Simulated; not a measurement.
# Resistivity of bcc tantalum at 80 K from the Bloch–Grüneisen law

A designer who cools a circuit to near the temperature of boiling nitrogen needs to know how much resistance its metal lines will lose. For body-centred cubic tantalum, the resistivity at 300 K and one temperature characteristic of the phonons are enough for an estimate at 80 K. The first attempt below contains an error, which a check exposes and which is then corrected.

## From phonon scattering to a law for the resistivity

The lowest-order solution of the Boltzmann equation gives the phonon part of the resistivity as

$$
\rho(T)\propto T\int\frac{d\omega}{\omega}\,\alpha^2F_{tr}(\omega)\,
\frac{x^2}{(e^x-1)(1-e^{-x})},\qquad x=\frac{\hbar\omega}{k_BT}.
$$

The omitted prefactor contains properties of the Fermi surface and is taken as independent of temperature. The transport spectral function $\alpha^2F_{tr}$ measures how strongly phonons of frequency $\omega$ degrade the current.

Its form follows from three approximations:

- The Fermi surface is a sphere of radius $k_F$. For scattering through an angle $\theta$, the phonon wavevector is $q=2k_F\sin(\theta/2)$, and the phase space is proportional to $q\,dq$.
- Only longitudinal phonons scatter, without Umklapp processes. Their squared matrix element is proportional to $q^2/\omega$, hence to $q$.
- The phonons follow Debye's law, $\omega\propto q$, up to the cutoff $k_B\Theta/\hbar$.

The loss of forward current adds the factor $1-\cos\theta=q^2/(2k_F^2)$. Together these powers give $\alpha^2F_{tr}\propto\omega^4$. Changing the variable from $\omega$ to $x$ then yields the Bloch–Grüneisen law,

$$
\rho(T)=A\left(\frac{T}{\Theta}\right)^5J_5\!\left(\frac{\Theta}{T}\right),\qquad
J_5(y)=\int_0^y\frac{x^5\,dx}{(e^x-1)(1-e^{-x})}.
$$

For small $y$ the integrand tends to $x^3$, so $J_5\to y^4/4$ and $\rho\propto T$. For large $y$ the integral tends to a constant and $\rho\propto T^5$. The unknown $A$ drops out of the ratio of two temperatures.

## Data

| quantity | symbol | value | unit | origin |
| --- | --- | --- | --- | --- |
| Debye temperature from the second moment of the phonon spectrum | $\Theta$ | 218 | K | computed [1] |
| resistivity at 300 K | $\rho(T_0)$ | 13.61 | µΩ cm | computed [1] |
| temperature of the anchor | $T_0$ | 300 | K | chosen condition |
| temperature asked for | $T$ | 80 | K | chosen condition |
| meshes of the full calculation: k mesh of the density; phonon wavevectors solved; fine mesh of the Fermi-surface sums (the scattering mesh) | $\text{meshes}$ | 18×18×18; 6×6×6; 24×24×24 | – | computed [1] |
| mean resistivity at 300 K on a scattering mesh of half the divisions, relative to the full mesh (a gauge of the mesh error) | $\delta_{mesh}$ | 1.1 | % | computed [1] |
| volume per atom of the cell used | $V_{calc}$ | 18.23 | Å³ | computed [1] |
| volume per atom of the measured cell | $V_{exp}$ | 18.01 | Å³ | cell of a diffraction study, from a crystallographic database (temperature not stated) |
| size of the change of λ_tr between the two finest scattering meshes | $\delta\lambda_{tr}$ | 6.1 | % | computed [1] |

[1] Computed: unnamed code, DFT PBE, scalar-relativistic, plane waves, PAW.

Both the Debye temperature and the resistivity at 300 K are computed values. The starting structure came from the Crystallography Open Database.

## First attempt

At the anchor temperature,

$$
y_0=\frac{\Theta}{T_0}=\frac{218\ \mathrm{K}}{300\ \mathrm{K}}=0.7267.
$$

This is below one, so the metal is in the high-temperature regime and the resistivity can be scaled linearly:

$$
\frac{\rho(T)}{\rho(T_0)}=\frac{T}{T_0}=\frac{80\ \mathrm{K}}{300\ \mathrm{K}}=0.2667,
$$

$$
\rho(T)=13.61\ \mathrm{\mu\Omega\,cm}\times0.2667=3.63\ \mathrm{\mu\Omega\,cm}.
$$

## The check that fails

The linear law has to hold at both ends of the interval. At the cold end,

$$
y=\frac{\Theta}{T}=\frac{218\ \mathrm{K}}{80\ \mathrm{K}}=2.725.
$$

The temperature lies well below $\Theta$, and the most energetic phonons cost nearly three times $k_BT$. The integrand of $J_5$ shows what this does:

integrand of J₅ at nine equally spaced points up to y (pure mathematics):

| x | x⁵/[(eˣ − 1)(1 − e⁻ˣ)] |
| --- | --- |
| 0 | 0 |
| 0.3406 | 0.03914 |
| 0.6813 | 0.3042 |
| 1.022 | 0.9789 |
| 1.363 | 2.172 |
| 1.703 | 3.901 |
| 2.044 | 6.096 |
| 2.384 | 8.616 |
| 2.725 | 11.28 |

In the linear regime the last entry would be $x^3$, about 20. It is little more than half of that.

The fault was to test the regime only at 300 K. Linear scaling needs $k_BT$ above the phonon energies, so that the number of phonons in each mode is proportional to $T$. At 80 K the upper modes are partly frozen out, and the resistivity must fall below the linear estimate. The integrals are therefore needed.

## Corrected working

A trapezoid rule with fine steps from 0 to $y$ gives

$$
J_5(y)=9.375.
$$

Simpson's rule on the nine tabulated points, with spacing 0.3406 and weights 1, 4, 2, 4, 2, 4, 2, 4, 1, reproduces this to about three figures.

The same integration up to $y_0$ gives

$$
J_5(y_0)=0.06771.
$$

Expanding the integrand in powers of $x$ and integrating term by term provides a check at this small argument:

$$
J_5(y_0)\approx\frac{y_0^4}{4}-\frac{y_0^6}{72}+\frac{y_0^8}{1920}.
$$

The ratio of the resistivities is now

$$
\frac{\rho(T)}{\rho(T_0)}
=\left(\frac{T}{T_0}\right)^5\frac{J_5(y)}{J_5(y_0)}
=\left(\frac{80}{300}\right)^5\frac{9.375}{0.06771}=0.1867.
$$

The resistivity at 80 K follows as

$$
\rho(T)=13.61\ \mathrm{\mu\Omega\,cm}\times0.1867=2.54\ \mathrm{\mu\Omega\,cm},
$$

and the factor gained by cooling is

$$
g=\frac{1}{0.1867}=5.36.
$$

Thermal contraction changes the dimensions of a line very little, so its resistance falls by the same factor, provided that phonons cause nearly all the scattering.

## Comparison with the full Boltzmann solution

| quantity | this estimate | held against | unit | estimate less reference |
| --- | --- | --- | --- | --- |
| ratio of the resistivities | 0.1867 | 0.193 (a) | – | −0.0063 (−3.3 %) |

(a) Full calculation, as in [1].

The reference is itself a calculation, using the computed phonon spectrum and matrix elements. The estimate is 3.3 % lower. The transport coupling $\lambda_{tr}$ of the reference still changes by 6.1 % between the two finest scattering meshes, but the resistivity is steadier: at 300 K it changes by 1.1 %, and it passes the run's own mesh test at both 80 K and 300 K. The mesh is therefore no reason to dismiss the difference, small as it is.

The agreement is a weak test of the $\omega^4$ spectrum. Any phonon spectrum gives $\rho\propto T$ at high temperature, so its shape enters only through the departure from linear scaling, which is about 30 % here. Errors also cancel in part: with the computed spectrum, stopping at the lowest-order solution raises the ratio by about 4 %, while replacing that spectrum by the simplified one lowers it by about 7 %.

Nor does the comparison test the computed inputs against real tantalum, since $\Theta$ comes from the same phonon spectrum as the reference. Near these temperatures the ratio varies roughly as $\Theta^{-0.7}$, so an error of 5 % in $\Theta$ shifts it by 3 to 4 %. The omission of spin–orbit coupling, which commonly raises the resistivity of 5d metals by some per cent, affects $\rho(T)$ more directly than the ratio.

## Where the law holds

The law suits a bulk, fairly pure metal with weak electron–phonon scattering, from temperatures somewhat below $\Theta$ upwards. At very high temperature, anharmonic phonons and a mean free path approaching the atomic spacing spoil the linear rise.

Far below 80 K the details of the scattering matter. In a transition metal such as tantalum, scattering from light s-like into heavy d-like states needs no small-angle factor and can replace $T^5$ by Wilson's $T^3$ law. On further cooling, defects leave a constant residual resistivity, until tantalum becomes superconducting at a few kelvin.

In a thin line, surfaces and grain boundaries add a nearly constant term at every temperature. If that term equalled the phonon part at 80 K, it would double the cold resistivity but raise the warm one by less than a fifth, and the gain would drop to about 3. The estimate also does not apply to the tetragonal β phase often found in sputtered tantalum films.

Measured cost of this study's runs, whether or not they are used above (PBE, Ta, 1 atom, cutoff 420 eV), all on 4 threads of Arm Neoverse V2, shared host:

| run | k-mesh | q-mesh | dense mesh | wall time |
| --- | --- | --- | --- | --- |
| cell relaxation | 12×12×12 | – | – | 1.3 s |
| DFPT phonons and electron-phonon coupling | 18×18×18 | 6×6×6 | 24×24×24 | 11 min |
